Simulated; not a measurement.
# Collinear magnetic orders of Rb2CoF4, part 2 of 2

Does Rb2CoF4 prefer parallel or opposed moments?

Plane-wave spin-polarised DFT; first run at PBE with U = 3.5 eV on Co d; each input names its own settings.

So far, largest site moment (μB): step 2 (run 1 (ferro +)) 2.61; step 3 (start 2: antiferro q=(0,0,1/2) +−) 2.59.

In doubt: couplings from runs with rigid moments are approximate, which bears on exchange couplings and what follows from them.

### Step 4. Start 3: antiferro q=(0,1/2,0) +−

Level of this step: PBE with U = 3.5 eV on Co d; plane-wave spin-polarised DFT, collinear, PAW, self-consistent single point; PAW set soft_1.

The density is converged from the given moments; the state reached depends on that start.

To compare like with like, the orbital state of the lowest run so far is carried over.

The cell is doubled to 14 atoms to hold this order.

This run holds the same structure in another cell (b 7.549 → 15.098 Å, c 15.098 → 7.549 Å).

Contents of input.yaml:

```yaml
crystal:
  lattice:
    - [-2.101867, 2.101867, 6.938967]
    - [4.203734, -4.203734, 13.877934]
    - [2.101867, 2.101867, -6.938967]
  atoms:
    - { symbol: Rb, position: [0.645246, 0.322623, 0.0] }
    - { symbol: Rb, position: [0.645246, 0.822623, 0.0] }
    - { symbol: Rb, position: [0.354754, 0.177377, 0.0] }
    - { symbol: Rb, position: [0.354754, 0.677377, 0.0] }
    - { symbol: Co, position: [0.0, 0.0, 0.0], spin: 3.0 }
    - { symbol: Co, position: [0.0, 0.5, 0.0], spin: -3.0 }
    - { symbol: F, position: [0.0, 0.25, 0.5] }
    - { symbol: F, position: [0.0, 0.75, 0.5] }
    - { symbol: F, position: [0.5, 0.0, 0.5] }
    - { symbol: F, position: [0.5, 0.5, 0.5] }
    - { symbol: F, position: [0.85329, 0.426645, 0.0] }
    - { symbol: F, position: [0.85329, 0.926645, 0.0] }
    - { symbol: F, position: [0.14671, 0.073355, 0.0] }
    - { symbol: F, position: [0.14671, 0.573355, 0.0] }
magnetization:
  spin_polarized: true
kpoints:
  mp_grid: { grid: [8, 4, 8] }
hamiltonian:
  xc: pbe
  hubbard:
    occupation_matrices:
      a2_more:
        matrix:
          - [0.9955, 0.0, 0.0, 0.0, 0.0]
          - [0.0, 0.998, 0.0, 0.0, 0.0]
          - [0.0, 0.0, 0.998, 0.0, 0.0]
          - [0.0, 0.0, 0.0, 0.9951, 0.0]
          - [0.0, 0.0, 0.0, 0.0, 0.998]
      a2_less:
        matrix:
          - [0.1558, 0.0603, -0.0603, 0.0, 0.1782]
          - [0.0603, 0.5888, 0.3777, 0.1169, 0.254]
          - [-0.0603, 0.3777, 0.5888, 0.1169, -0.254]
          - [0.0, 0.1169, 0.1169, 0.1198, 0.0]
          - [0.1782, 0.254, -0.254, 0.0, 0.7769]
    sites:
      - { site: 4, l: d, u_eff: 3.5, starting_ns: [{ spin: up, occupation_matrix: a2_more }, { spin: down, occupation_matrix: a2_less }] }
      - { site: 5, l: d, u_eff: 3.5, starting_ns: [{ spin: up, occupation_matrix: a2_less }, { spin: down, occupation_matrix: a2_more }] }
    projectors: ortho-atomic
  pseudopotentials: { kind: paw, paw: { folder: soft_1 } }
scf:
  occupations: { method: fermi_dirac, width: 0.05 }
  lower_state_search: "off"
checkpoint:
  write: ground.run
  compress: false
  write_wavefunctions: false
  write_every: 100000
```

Run with:

```sh
$ dft run input.yaml --threads 8 --pin off --max-ram 15360MiB --backend cpu --events-out ev --progress --plain --runs-dir out
```

Numbers of over 12 decimals in the logs are rounded to 6 here.

The program printed:

```text
[...]
Crystal: 14 atoms, lattice volume = 245.242 Å³
Basis set: ecut = 420 eV, 4741 PW (Γ), FFT grids on a1+a3, a2+2a3, a3
Bands: 80, of which v1, the nominal top of the filled ones, is band 63 counted from 1 (62 counted from 0)
Symmetry: 2 space group operations
k-points: 132 of 256
[...]
Starting moments: Σ|m| = 6 μB on 2 of 14 sites
[...]
Free energy (F): -29798.234651 eV
[...]
Internal energy: -29798.234651 eV  (E = F + TS)
E sigma→0 (E₀):  -29798.234651 eV
Fermi energy:    6.031545 eV
[...]
--- Specified on-site occupations, and those of the state reported ---
  electrons in the specified blocks: 14.4294 specified, 14.4265 found
[...]
Occupation matrices written to <dir>
[key lines of the parts left out:]
SCF converged after 20 iterations
Magnetization: 0.0000 μB (63.0000 up, 63.0000 down)
```

Elapsed: 38 s, on 8 threads of Arm Neoverse V2, shared host; peak memory 3.8 GiB; 4.9 min of CPU time.

Site moment by atom:

| atom | site moment (μB) |
| --- | --- |
| Rb1 | 0.00 |
| Rb2 | 0.00 |
| Rb3 | 0.00 |
| Rb4 | 0.00 |
| Co5 | 2.60 |
| Co6 | -2.60 |
| F7 | 0.00 |
| F8 | 0.00 |
| F9 | 0.05 |
| F10 | -0.05 |
| F11 | -0.03 |
| F12 | 0.03 |
| F13 | 0.03 |
| F14 | -0.03 |

The run ends antiferromagnetic, with moments up to 2.60 μB, 2.51 meV an atom below the first run in free energy.

### Step 5. Order 4, typed as ferro +

A self-consistent run from these starting moments shows which magnetic state they lead to.

An open shell under U can end in several orbital states, so this order is run again from the occupation matrices of the lowest run so far.

Contents of input.yaml:

```yaml
crystal:
  lattice:
    - [-2.101867, 2.101867, 6.938967]
    - [2.101867, -2.101867, 6.938967]
    - [2.101867, 2.101867, -6.938967]
  atoms:
    - { symbol: Rb, position: [0.645246, 0.645246, 0.0] }
    - { symbol: Rb, position: [0.354754, 0.354754, 0.0] }
    - { symbol: Co, position: [0.0, 0.0, 0.0], spin: 3.0 }
    - { symbol: F, position: [0.0, 0.5, 0.5] }
    - { symbol: F, position: [0.5, 0.0, 0.5] }
    - { symbol: F, position: [0.85329, 0.85329, 0.0] }
    - { symbol: F, position: [0.14671, 0.14671, 0.0] }
magnetization:
  spin_polarized: true
kpoints:
  mp_grid: { grid: [8, 8, 8] }
hamiltonian:
  xc: pbe
  hubbard:
    occupation_matrices:
      a2_more:
        matrix:
          - [0.9955, 0.0, 0.0, 0.0, 0.0]
          - [0.0, 0.998, 0.0, 0.0, 0.0]
          - [0.0, 0.0, 0.998, 0.0, 0.0]
          - [0.0, 0.0, 0.0, 0.9951, 0.0]
          - [0.0, 0.0, 0.0, 0.0, 0.998]
      a2_less:
        matrix:
          - [0.1558, 0.0603, -0.0603, 0.0, 0.1782]
          - [0.0603, 0.5888, 0.3777, 0.1169, 0.254]
          - [-0.0603, 0.3777, 0.5888, 0.1169, -0.254]
          - [0.0, 0.1169, 0.1169, 0.1198, 0.0]
          - [0.1782, 0.254, -0.254, 0.0, 0.7769]
    sites:
      - { site: 2, l: d, u_eff: 3.5, starting_ns: [{ spin: up, occupation_matrix: a2_more }, { spin: down, occupation_matrix: a2_less }] }
    projectors: ortho-atomic
  pseudopotentials: { kind: paw, paw: { folder: soft_1 } }
scf:
  occupations: { method: fermi_dirac, width: 0.05 }
  lower_state_search: "off"
checkpoint:
  write: ground.run
  compress: false
  write_wavefunctions: false
  write_every: 100000
```

The program printed:

```text
[...]
Crystal: 7 atoms, lattice volume = 122.621 Å³
Basis set: ecut = 420 eV, 2347 PW (Γ), FFT grids on a1+a3, a2+a3, a3
Bands: 40, of which v1, the nominal top of the filled ones, is band 32 counted from 1 (31 counted from 0)
Symmetry: 4 space group operations
k-points: 150 of 512
[...]
Starting moments: Σ|m| = 3 μB on 1 of 7 sites
[...]
Free energy (F): -14899.099790 eV
[...]
Internal energy: -14899.099790 eV  (E = F + TS)
E sigma→0 (E₀):  -14899.099790 eV
Fermi energy:    6.025578 eV
[...]
--- Specified on-site occupations, and those of the state reported ---
  electrons in the specified blocks: 7.2147 specified, 7.2079 found
[...]
Occupation matrices written to <dir>
[key lines of the parts left out:]
SCF converged after 22 iterations
Magnetization: 3.0000 μB (33.0000 up, 30.0000 down)
```

Run time: 23 s. Hardware: 8 threads; peak memory 1.5 GiB.

The run ends ferromagnetic, with moments up to 2.61 μB.

It ends on the same state as the earlier run of this order.

### Step 6. Energies of the orders

Lowest of the starts tried; no proof of the ground state. Ranking, by row:

| typed order | final state | order kept | energy over the lowest (meV an atom) | energy (meV a magnetic atom) | largest moment (μB) | net moment (μB a cell) | atoms |
| --- | --- | --- | --- | --- | --- | --- | --- |
| antiferro q=(0,0,1/2) +- | antiferromagnetic | yes | 0 | 0 | 2.591 | 0 | 14 |
| antiferro q=(0,1/2,0) +- | antiferromagnetic | yes | 2.34 | 16.38 | 2.601 | 0 | 14 |
| ferro + | ferromagnetic | yes | 4.845 | 33.91 | 2.611 | 3 | 7 |

### Step 7. Against a Heisenberg model

Couplings from a run on the lowest state (rigid moments), the nearest shells, then any above a tenth of the largest J:

| pair | distance (Å) | mean J (meV) | range within the shell (meV) |
| --- | --- | --- | --- |
| Co–Co | 4.20 | -4.59 | 0 |
| Co–Co | 5.94 | -0.0424 | 0.0082 |
| Co–Co | 7.55 | -1.3e-4 | 0 |
| Co–Co | 8.41 | 0.0286 | 0 |
| Co–Co | 9.40 | 1.9e-4 | 0 |
| Co–Co | 9.61 | -3.0e-5 | 0 |

With E = −Σ J e·e over ordered pairs, summed pair by pair out to 11.30 Å, the orders cost (meV a magnetic atom):

| typed order | self-consistent | from the couplings |
| --- | --- | --- |
| antiferro q=(0,0,1/2) +- | 0.0 | 0.0 |
| antiferro q=(0,1/2,0) +- | 16.4 | 18.0 |
| ferro + | 33.9 | 36.7 |

### Step 8. Results

| Quantity | Value |
| --- | --- |
| lowest state found | antiferromagnetic (typed antiferro q=(0,0,1/2) +−) |
| largest site moment in that state | 2.59 μB |
| net moment a cell in that state | 0 μB |
| next state | antiferromagnetic, 16.4 meV a magnetic atom higher |

In words: Of the runs that finished, the antiferromagnetic state from the start «antiferro q=(0,0,1/2) +−» lies lowest, with moments up to 2.59 μB, 16 meV a magnetic atom below the next, another antiferromagnetic state. The moments on Co change by no more than 1 % between the orders, so they keep their size. The couplings rank the orders as the self-consistent runs do; the largest miss is 2.83 meV, on an order at 33.9 meV.

**Limits.** Only 3 distinct end states were reached, which is no proof of the ground state: further patterns and wavevectors are not in the ranking. The cell is a computed entry of a database, at its computed volume; whether it is the phase that this substance takes at low temperature was not checked, so the results belong to this structure alone. The program's own search for lower states was off in the run that this rests on.

[Logs and program files are shortened in this print: banners, set-up blocks, solver, clock and traceback lines can be left out without a mark of their own.]

[Logs are printed without paths, hosts, clocks, repeated set-up lines and the standing remarks that a program may print on its own settings, such as how far it seeks lower states.]

[Hosts, paths, dates, database ids (printed as entryN), source tags and the programs' standing remarks are cut or masked in the printed files.]

[Where a cell is said to come from a database of computed structures, the database is the Materials Project.]
